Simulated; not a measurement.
# Localised basis functions on KMgH3 doped with Ca (135 atoms)

Aim: test how closely localised support functions follow the reference on KMgH3 doped with Ca (135 atoms), and at what cost. A setting counts as converged where the r.m.s. difference of forces stays under 1 % of the r.m.s. force.

Calculated with an electronic-structure code; Kohn-Sham DFT, PBE, PAW (set soft_2), plane waves.

### Step 1. Starting point

The cell holds 135 atoms: 27 K, 26 Mg, 81 H and 1 Ca. Cell: a = 12.075 Å, b = 12.075 Å, c = 12.075 Å, α = 90.0°, β = 90.0°, γ = 90.0°. It derives from KMgH3 (cubic perovskite-type), repeated 3×3×3. Cubic perovskite-type KMgH3 (cell 4.025, 4.025, 4.025, 90, 90, 90), 3 x 3 x 3 conventional cells, 1 Mg replaced by Ca at random; not relaxed, displaced by a Gaussian of 0.02 Å.

What the set-up can't give: Sampling is at Γ alone, for a cell whose shortest periodic width is 12 Å.

### Step 2. Plane-wave single point

The first run fixes the reference, at a cutoff of 420 eV.

Input file input.yaml:

```yaml
crystal:
  lattice:
    - [12.075, 0.0, 0.0]
    - [0.0, 12.075, 0.0]
    - [0.0, 0.0, 12.075]
  atoms:
    - { symbol: K, position: [0.00039, 0.99783, 0.003] }
    - { symbol: Mg, position: [0.16626, 0.16595, 0.17005] }
    - { symbol: H, position: [0.16456, 0.16569, 0.00069] }
    - { symbol: H, position: [0.99586, 0.16397, 0.16687] }
    - { symbol: H, position: [0.16628, 0.99981, 0.16609] }
    - { symbol: K, position: [0.00068, 0.99955, 0.33117] }
    - { symbol: Mg, position: [0.16804, 0.16892, 0.50322] }
    - { symbol: H, position: [0.16682, 0.16544, 0.33393] }
    - { symbol: H, position: [0.00079, 0.16322, 0.50119] }
    - { symbol: H, position: [0.16736, 0.00017, 0.49813] }
    - { symbol: K, position: [0.00042, 0.99842, 0.66716] }
    - { symbol: Mg, position: [0.16504, 0.16739, 0.8316] }
    - { symbol: H, position: [0.16619, 0.16573, 0.66545] }
    - { symbol: H, position: [0.99922, 0.16874, 0.83226] }
    - { symbol: H, position: [0.16703, 0.00212, 0.83417] }
    - { symbol: K, position: [0.00187, 0.33426, 0.99931] }
    - { symbol: Mg, position: [0.16818, 0.50068, 0.16498] }
    - { symbol: H, position: [0.16302, 0.50097, 0.9984] }
    - { symbol: H, position: [0.99816, 0.49964, 0.16748] }
    - { symbol: H, position: [0.16611, 0.33341, 0.16633] }
    - { symbol: K, position: [0.99921, 0.33528, 0.33162] }
    - { symbol: Mg, position: [0.16867, 0.4971, 0.50298] }
    - { symbol: H, position: [0.16708, 0.49777, 0.33568] }
    - { symbol: H, position: [0.00083, 0.50232, 0.50197] }
    - { symbol: H, position: [0.16507, 0.3341, 0.50197] }
    - { symbol: K, position: [7.0e-05, 0.3285, 0.6677] }
    - { symbol: Mg, position: [0.16624, 0.50472, 0.83451] }
    - { symbol: H, position: [0.16638, 0.50164, 0.66708] }
    - { symbol: H, position: [0.99852, 0.49847, 0.83415] }
    - { symbol: H, position: [0.16674, 0.33352, 0.83626] }
    - { symbol: K, position: [0.99983, 0.66446, 0.00147] }
    - { symbol: Mg, position: [0.16749, 0.83067, 0.16568] }
    [... 97 atom lines left out ...]
    - { symbol: H, position: [0.83516, 0.66863, 0.49902] }
    - { symbol: K, position: [0.66525, 0.66672, 0.66745] }
    - { symbol: Mg, position: [0.83417, 0.83467, 0.83283] }
    - { symbol: H, position: [0.83278, 0.83184, 0.66592] }
    - { symbol: H, position: [0.66864, 0.83386, 0.83306] }
    - { symbol: H, position: [0.83381, 0.66794, 0.83656] }
kpoints:
  mp_grid: { grid: [1, 1, 1] }
hamiltonian:
  xc: pbe
scf:
  occupations: { method: gaussian, width: 0.05 }
output:
  forces: true
  stress: true
  populations: true
  dos:
    method: { smearing: { sigma: 0.15 } }
    de: 0.1
    projected: { site_lists: { Ca: [Ca], H: [H], K: [K], Mg: [Mg] } }
  eigenvalues: true
  write_density: true
  write_potential: true
  volumetric_format: npy
```

Started as:

```bash
$ dft run input.yaml --threads 4 --pin off --max-ram 8192MiB --backend cpu --events-out ev --progress --plain --runs-dir out
```

Numbers of over 12 decimals in the logs are rounded to 6 here.

The log of the run:

```text
Engine: dft, aarch64-unknown-linux-gnu
Pseudopotentials: kind: paw
Pseudopotential: K, paw, valence charge 9, recommended cutoff 420 eV (normal), K.paw
Pseudopotential: Mg, paw, valence charge 10, recommended cutoff 420 eV (normal), Mg.paw
Pseudopotential: H, paw, valence charge 1, recommended cutoff 420 eV (normal), H.paw
Pseudopotential: Ca, paw, valence charge 10, recommended cutoff 420 eV (normal), Ca.paw
[... 5 lines on functional and potentials left out ...]
Crystal: 135 atoms, lattice volume = 1760.603 Å³
Basis set: ecut = 420 eV, 34457 PW (Γ), exchange–correlation on 162×162×162 points (8 copies of the dense FFT grid, shifted against one another)
Bands: 432, of which v1, the nominal top of the filled ones, is band 297 counted from 1 (296 counted from 0)
Symmetry: 1 space group operations
Space group: P1 (ITA 1), of the structure as read, at distance tolerance 1.2e-4 Å
k-points: 1
[... 9 lines on functional and potentials left out ...]
Initial density: superposition of atomic densities (neutral atoms: chi_scale 0, normalization atom), corrected by the library's trained network
Initial wavefunctions: pseudopotential atomic-orbital guess
Functional: x = pbe(κ = 0.804, μ = 0.219515), c = pbe(β = 0.066725)
SCF iter   1: F=—  HF=-94676.366062 eV  |F-HF|=—  |Δ(HF+E_count)|=         —  Δρ=5.37e-4  dr2=8.91e-3  ethr=1.77e-3  ⟨swp⟩=8.0  Hψ=2249  notcnv=0  defer=82
preconditioner: auto → Resta (q_TF=auto, 2.276 Å⁻¹)  ε∞=2.4  [insulator: Δε(μ)=3.579 eV  Ē_g=13.687 eV  σ=0.050 eV  W_gap=1.00  n_scr=364 (ndim 8)  ℏωp=15.9 eV  f_vac=0.000  D(μ)=0.00/eV (n_scr^D=0)  ε∞_Penn≈2.4]
SCF iter   2: F=—  HF=-94676.363642 eV  |F-HF|=—  |Δ(HF+E_count)|=   2.42e-3  Δρ=3.27e-4  dr2=2.11e-3  ethr=1.50e-6  ⟨swp⟩=2.0  Hψ=794  notcnv=0  defer=110
SCF iter   3: F=—  HF=-94676.364451 eV  |F-HF|=—  |Δ(HF+E_count)|=   8.09e-4  Δρ=1.25e-4  dr2=2.91e-4  ethr=3.55e-7  ⟨swp⟩=2.0  Hψ=573  notcnv=0  defer=110
SCF iter   4: F=—  HF=-94676.364678 eV  |F-HF|=—  |Δ(HF+E_count)|=   2.27e-4  Δρ=4.26e-5  dr2=2.56e-5  ethr=4.90e-8  ⟨swp⟩=2.0  Hψ=473  notcnv=0  defer=110
SCF iter   5: F=—  HF=-94676.365856 eV  |F-HF|=—  |Δ(HF+E_count)|=   1.18e-3  Δρ=1.04e-5  dr2=1.12e-6  ethr=4.30e-9  ⟨swp⟩=2.0  Hψ=605  notcnv=0  defer=110
SCF iter   6: F=—  HF=-94676.365857 eV  |F-HF|=—  |Δ(HF+E_count)|=   9.21e-7  Δρ=3.32e-6  dr2=1.04e-7  ethr=1.88e-10  ⟨swp⟩=2.0  Hψ=605  notcnv=0  defer=110
SCF iter   7: F=-94676.365857 eV  HF=-94676.365857 eV  |F-HF|=3.22e-9  |Δ(HF+E_count)|=   1.97e-7  Δρ=5.71e-7  dr2=5.97e-9  ethr=1.68e-11  ⟨swp⟩=22.0  Hψ=4103  notcnv=0
SCF 1 converged in 7 iterations: F = -94676.365857 eV  dr2 = 5.97e-9
  greatest PAW one-centre occupation: 1.000 electrons in one spin orbital (limit 2), on the Mg atom at site 106 (counted from 0), in its partial waves of l = 0
SCF converged after 7 iterations
Free energy (F): -94676.365857 eV
Harris-Foulkes:  -94676.365857 eV  (|F-HF|=3.22e-9)
Internal energy: -94676.365857 eV  (E = F + TS)
E sigma→0 (E₀):  -94676.365857 eV
Fermi energy:    4.790992 eV
--- Per-component energies (eV) ---
  E_band       = -12536.906501
  E_kinetic    = 10241.229993
  E_local      = -60145.147497  (includes V_loc(G=0)·N_el)
  E_nonlocal   = 2992.420341
  E_hartree    = 21283.988370
  E_xc         = -5296.012370
  E_vxc        = -6572.371231  (∫ρ·V_xc dr)
  E_paw        = -29609.388373  (= ΣΔE_a)
  E_vpaw       = -1620.920188  (= ΣTr[D̂ρ^β])
  E_aug_tail   = -0.092016  (compensation charges beyond the density's cutoff)
  E_ewald      = -34143.364306
  E_smearing   = -0.000000  (= −TS)
  E_closure    = -0.000000  (closes the sum)
  Σ components = -94676.365857   (vs F -94676.365857, Δ=0.00e0)
--- Forces (eV/Å), atoms counted from 1 ---
  atom   1  K      0.00803195     0.07725883    -0.06916943
  atom   2  Mg     0.01266070     0.07021252    -0.20743901
  atom   3  H      0.02465578     0.00775796     0.00380352
  atom   4  H      0.26991478     0.00211164     0.02168533
  atom   5  H     -0.00063727    -0.06329601     0.00705574
  atom   6  K      0.02890693    -0.00388335     0.14329595
  atom   7  Mg    -0.15258135    -0.17261806    -0.24033709
  atom   8  H     -0.01622520     0.04691868     0.03840187
  atom   9  H     -0.02256777     0.08296421     0.02431840
  atom  10  H      0.02876455     0.01563802     0.07069356
  atom  11  K     -0.00158520    -0.01369720    -0.05754567
  atom  12  Mg     0.02801743    -0.00029946     0.20574257
  atom  13  H     -0.00318487     0.02736608     0.11956686
  atom  14  H      0.05284150    -0.06709737     0.00597682
[...]
atom 134  H     -0.15420900     0.00746640    -0.01692963
  atom 135  H     -0.00590143     1.13401058    -0.03164585
  max |Σ_I F_I| component: 2.65e-5 eV/Å
--- Stress (GPa, compression-positive) ---
        0.469590      -0.009748       0.007062
       -0.009748       0.487517       0.003279
        0.007062       0.003279       0.470299
  P = ⅓ Tr σ = 0.4758 GPa (4.758 kbar)
--- Band table (eV) ---
  k-point 0: bands = ["-71.2689", "-71.2393", "-71.2362", "-71.2080", [... 416 levels ...], "11.7455", "11.7574", "11.7887", "11.8430", "11.8656", "11.8807", "11.8833", "11.8986", "11.9089", "11.9234", "11.9411", "11.9598"]
--- Löwdin populations: 135 sites ---
  site symbol       q [e]
     0      K      8.3362
     1     Mg      8.5780
     2      H      1.6493
[...]
134      H      1.6618
  spilling = 0.006291 (of n_electrons = 594.000000)
```

The job ended after 32 s (4 threads of Arm Neoverse V2, shared host; peak memory 2.3 GiB; 2 min of CPU time).

Read from the output:

| Property | Result |
| --- | --- |
| free energy | -94676.3659 eV |
| free energy per atom | -701.3064 eV/atom |
| SCF cycles | 7 |
| pressure | 0.4758 GPa |
| r.m.s. force component | 0.1614 eV/Å |
| longest force | 1.257 eV/Å |
| Fermi energy | 4.791 eV |
| gap (highest filled to lowest empty level) | 3.565 eV |
| spilling of the projection | 0.006291 |

The r.m.s. force component of 0.16 eV/Å sets the scale for the differences below.

### Step 3. Support functions low

The cell is solved in localised support functions.

This step: Kohn-Sham DFT, PBE, PAW (set soft_2), localised support functions (low).

input.yaml, the sections that differ from step 2:

```yaml
scf:
  occupations: { method: gaussian, width: 0.05 }
  eigensolver: { kind: { support_functions: { accuracy: low } } }
  max_iter: 150
output:
  forces: true
  eigenvalues: true
# crystal, kpoints, hamiltonian: as in step 2
```

The log of the run:

```text
Warning: scf.eigensolver.kind.support_functions: disabling space-group detection — the functions' gradient is summed over unrotated k-points, so no spatial operation reduces the k-mesh or symmetrises the density; time reversal is kept, so that k and −k are solved as one point where they differ and the mesh holds both, and exact exchange and, on two spinor components, a DFT+U term hold to it where the run has them: [...]
settings of this run that can trade accuracy for cost: scf.eigensolver.kind.support_functions; scf.eigensolver.kind.support_functions.accuracy: low [...]
[...]
Crystal: 135 atoms, lattice volume = 1760.603 Å³
Basis set: ecut = 420 eV, 34457 PW (Γ), exchange–correlation on 162×162×162 points (8 copies of the dense FFT grid, shifted against one another)
Bands: 357, of which v1, the nominal top of the filled ones, is band 297 counted from 1 (296 counted from 0)
Symmetry: 1 space group operations
k-points: 1
[...]
SCF iter   1: F=—  HF=-94682.056459 eV  |F-HF|=—  |Δ(HF+E_count)|=         —  Δρ=7.11e-2  dr2=8.57e1  ethr=1.00e-1
[...]
SCF iter   9: F=-94676.518062 eV  HF=-94676.518062 eV  |F-HF|=5.77e-7  |Δ(HF+E_count)|=   4.61e-3  Δρ=1.55e-5  dr2=2.92e-6  ethr=7.05e-9
SCF 1 converged in 9 iterations: F = -94676.538637 eV  dr2 = 2.92e-6
[...]
SCF converged after 9 iterations
Stability not checked: this state was not tested for a lower state beside it, because the mixer in use, unlike msr1, does not test its closes by its own steps (another_mixer; see scf.mixing.algorithm and scf.lower_state_search)
Free energy (F): -94676.538637 eV
[...]
Internal energy: -94676.538637 eV  (E = F + TS)
E sigma→0 (E₀):  -94676.538637 eV
Fermi energy:    4.790190 eV
[...]
--- Forces (eV/Å), atoms counted from 1 ---
  atom   1  K      0.00813713     0.07759097    -0.06912816
  atom   2  Mg     0.01302513     0.07041309    -0.20834699
  atom   3  H      0.02453992     0.00772088     0.00368832
  atom   4  H      0.26965416     0.00185502     0.02178172
  atom   5  H     -0.00068761    -0.06330538     0.00700940
  atom   6  K      0.02903511    -0.00386896     0.14342052
  atom   7  Mg    -0.15277577    -0.17330844    -0.24113040
  atom   8  H     -0.01617406     0.04679878     0.03821008
  atom   9  H     -0.02251815     0.08260785     0.02432054
  atom  10  H      0.02880602     0.01550777     0.07061973
  atom  11  K     -0.00154456    -0.01344044    -0.05760584
  atom  12  Mg     0.02847968    -0.00057975     0.20635197
  atom  13  H     -0.00321718     0.02726254     0.11932936
  atom  14  H      0.05279250    -0.06701388     0.00576101
[...]
atom 134  H     -0.15411165     0.00755581    -0.01696604
  atom 135  H     -0.00590241     1.13335394    -0.03138562
  max |Σ_I F_I| component: 6.95e-3 eV/Å
--- Band table (eV) ---
[...]
```

The job ended after 69 s (4 threads; peak memory 2.8 GiB).

The program notes that the band table was not solved further than the SCF left it and it switched symmetry off.

Keys that differ from the reference: support_functions.accuracy = "low" and scf.max_iter = 150.

Forces differ from the reference by 0.28 meV/Å r.m.s., 0.17 % of their size, well within a tolerance of 1 %; the energy by -1.3 meV/atom. It took 69 s and 9 cycles; the reference's time can't be set against it, since the two runs asked for unlike analyses.

### Step 4. Support functions medium, spacing 0.45 Å

The grid spacing sets how fine a wave the support functions can hold.

This step: Kohn-Sham DFT, PBE, PAW (set soft_2), localised support functions (medium).

input.yaml, the sections that differ from step 3:

```yaml
scf:
  occupations: { method: gaussian, width: 0.05 }
  eigensolver: { kind: { support_functions: { accuracy: medium, spacing: 0.45 } } }
  max_iter: 150
# crystal, kpoints, hamiltonian, output: as in step 3
```

The log of the run:

```text
[...]
Crystal: 135 atoms, lattice volume = 1760.603 Å³
Basis set: ecut = 420 eV, 34457 PW (Γ), exchange–correlation on 162×162×162 points (8 copies of the dense FFT grid, shifted against one another)
Bands: 357, of which v1, the nominal top of the filled ones, is band 297 counted from 1 (296 counted from 0)
Symmetry: 1 space group operations
k-points: 1
[...]
SCF iter   1: F=—  HF=-94645.988027 eV  |F-HF|=—  |Δ(HF+E_count)|=         —  Δρ=7.60e-2  dr2=8.71e1  ethr=1.00e-1
[...]
SCF iter   9: F=-94654.519422 eV  HF=-94654.519424 eV  |F-HF|=1.74e-6  |Δ(HF+E_count)|=   4.48e-3  Δρ=1.52e-5  dr2=2.26e-6  ethr=5.46e-9
SCF 1 converged in 9 iterations: F = -94654.546870 eV  dr2 = 2.26e-6
[...]
SCF converged after 9 iterations
[...]
Free energy (F): -94654.546870 eV
[...]
Internal energy: -94654.546870 eV  (E = F + TS)
E sigma→0 (E₀):  -94654.546870 eV
Fermi energy:    4.826161 eV
[...]
--- Forces (eV/Å), atoms counted from 1 ---
  atom   1  K      0.01296950     0.05629937    -0.04639233
  atom   2  Mg    -0.10830876    -0.14425371     0.68658840
  atom   3  H      0.03518712     0.01270576     0.01276807
  atom   4  H      0.21810003     0.01786996     0.01848986
  atom   5  H      0.00179988    -0.06394452     0.00810270
  atom   6  K      0.03818576    -0.00957796     0.12847010
  atom   7  Mg     0.26189028     0.47419457     0.62458307
  atom   8  H     -0.01801411     0.05281014     0.03733309
  atom   9  H     -0.01481251     0.09758599     0.01487841
  atom  10  H      0.02236911     0.01296096     0.07702447
  atom  11  K     -0.00289223    -0.03305665    -0.04978112
  atom  12  Mg    -0.44318665     0.20843890    -0.30513098
  atom  13  H     -0.00090764     0.02998582     0.10111678
  atom  14  H      0.04311007    -0.07682284     0.01261085
[...]
atom 134  H     -0.13078294     0.00153417    -0.01483990
  atom 135  H     -0.00907247     1.12795344    -0.04358242
  max |Σ_I F_I| component: 5.87e0 eV/Å
--- Band table (eV) ---
[...]
```

The job ended after 39 s (4 threads; peak memory 1.9 GiB).

The program notes that the forces don't sum to zero within tolerance and the grid leaves an egg-box force.

Forces differ from the reference by 233 meV/Å r.m.s., 144 % of their size, far over a tolerance of 1 %; the energy by +162 meV/atom and the gap by -0.03 eV. The setting is coarser than the default on purpose.

### Step 5. Support functions medium, spacing 0.375 Å

The grid spacing sets how fine a wave the support functions can hold.

input.yaml, the sections that differ from step 4:

```yaml
scf:
  occupations: { method: gaussian, width: 0.05 }
  eigensolver: { kind: { support_functions: { accuracy: medium, spacing: 0.375 } } }
  max_iter: 150
# crystal, kpoints, hamiltonian, output: as in step 4
```

The log of the run:

```text
[...]
Crystal: 135 atoms, lattice volume = 1760.603 Å³
Basis set: ecut = 420 eV, 34457 PW (Γ), exchange–correlation on 162×162×162 points (8 copies of the dense FFT grid, shifted against one another)
Bands: 357, of which v1, the nominal top of the filled ones, is band 297 counted from 1 (296 counted from 0)
Symmetry: 1 space group operations
k-points: 1
[...]
SCF iter   1: F=—  HF=-94678.635042 eV  |F-HF|=—  |Δ(HF+E_count)|=         —  Δρ=7.06e-2  dr2=8.44e1  ethr=1.00e-1
[...]
SCF iter  10: F=-94674.513703 eV  HF=-94674.513704 eV  |F-HF|=1.57e-6  |Δ(HF+E_count)|=   1.43e-3  Δρ=1.01e-5  dr2=8.33e-7  ethr=6.62e-10
SCF 1 converged in 10 iterations: F = -94674.521835 eV  dr2 = 8.33e-7
[...]
SCF converged after 10 iterations
[...]
Free energy (F): -94674.521835 eV
[...]
Internal energy: -94674.521835 eV  (E = F + TS)
E sigma→0 (E₀):  -94674.521835 eV
Fermi energy:    4.798137 eV
[...]
--- Forces (eV/Å), atoms counted from 1 ---
  atom   1  K      0.01493114     0.04211665    -0.02470437
  atom   2  Mg     0.01222434     0.06959076    -0.21234186
  atom   3  H      0.01936803     0.00532731     0.00617651
  atom   4  H      0.25308914    -0.00419172     0.02216986
  atom   5  H     -0.00142307    -0.06321678     0.00526133
  atom   6  K      0.04150178    -0.01188708     0.11041425
  atom   7  Mg    -0.15111525    -0.17413937    -0.24271114
  atom   8  H     -0.01609946     0.04412681     0.03846729
  atom   9  H     -0.01956916     0.07502018     0.02723260
  atom  10  H      0.03051996     0.01508841     0.06589983
  atom  11  K      0.00322021    -0.04101538    -0.04838951
  atom  12  Mg     0.02965976    -0.00014212     0.20687622
  atom  13  H     -0.00471546     0.02461071     0.11221190
  atom  14  H      0.04867680    -0.06194497     0.00296442
[...]
atom 134  H     -0.14754109     0.00869192    -0.01774651
  atom 135  H     -0.00427364     1.13531012    -0.02144650
  max |Σ_I F_I| component: 2.15e-1 eV/Å
--- Band table (eV) ---
[...]
```

Wall time 61 s (4 threads); peak memory 2.3 GiB; 4 min of CPU time.

Forces differ from the reference by 12 meV/Å r.m.s., 7.5 % of their size, far over a tolerance of 1 %; the energy by +14 meV/atom and the gap by -0.014 eV. It took 61 s and 10 cycles; the reference's time can't be set against it, since the two runs asked for unlike analyses. The setting is coarser than the default on purpose.

### Step 6. Cost against change

Each row is set against the plane-wave reference (Kohn-Sham DFT, PBE, PAW (set soft_2), plane waves; r.m.s. force component 0.161 eV/Å). Energies are set beside the reference only for runs with its functional, potentials and electron count. Times are for 4 threads of Arm Neoverse V2, shared host. The reference's time includes the DOS, the stress and grids, which some other runs skip.

```csv
run,"Δ force, r.m.s. (meV/Å)",share of r.m.s. force (%),Δ energy (meV/atom),Δ gap (eV),cycles,time,host memory (GiB)
reference,-,-,-,-,7,32 s,2.3
support functions low,0.277,0.171,-1.28,-5.0e-4,9,69 s,2.8
"support functions medium, spacing 0.45 Å",233,144,162,-0.03,9,39 s,1.9
"support functions medium, spacing 0.375 Å",12.1,7.50,13.7,-0.0141,10,61 s,2.3
```

[end of part 1 of 2]

[Logs are printed without paths, hosts, clocks, repeated set-up lines and the standing remarks that a program may print on its own settings, such as how far it seeks lower states.]

[Hosts, paths, dates, database ids (printed as entryN), source tags and the programs' standing remarks are cut or masked in the printed files.]
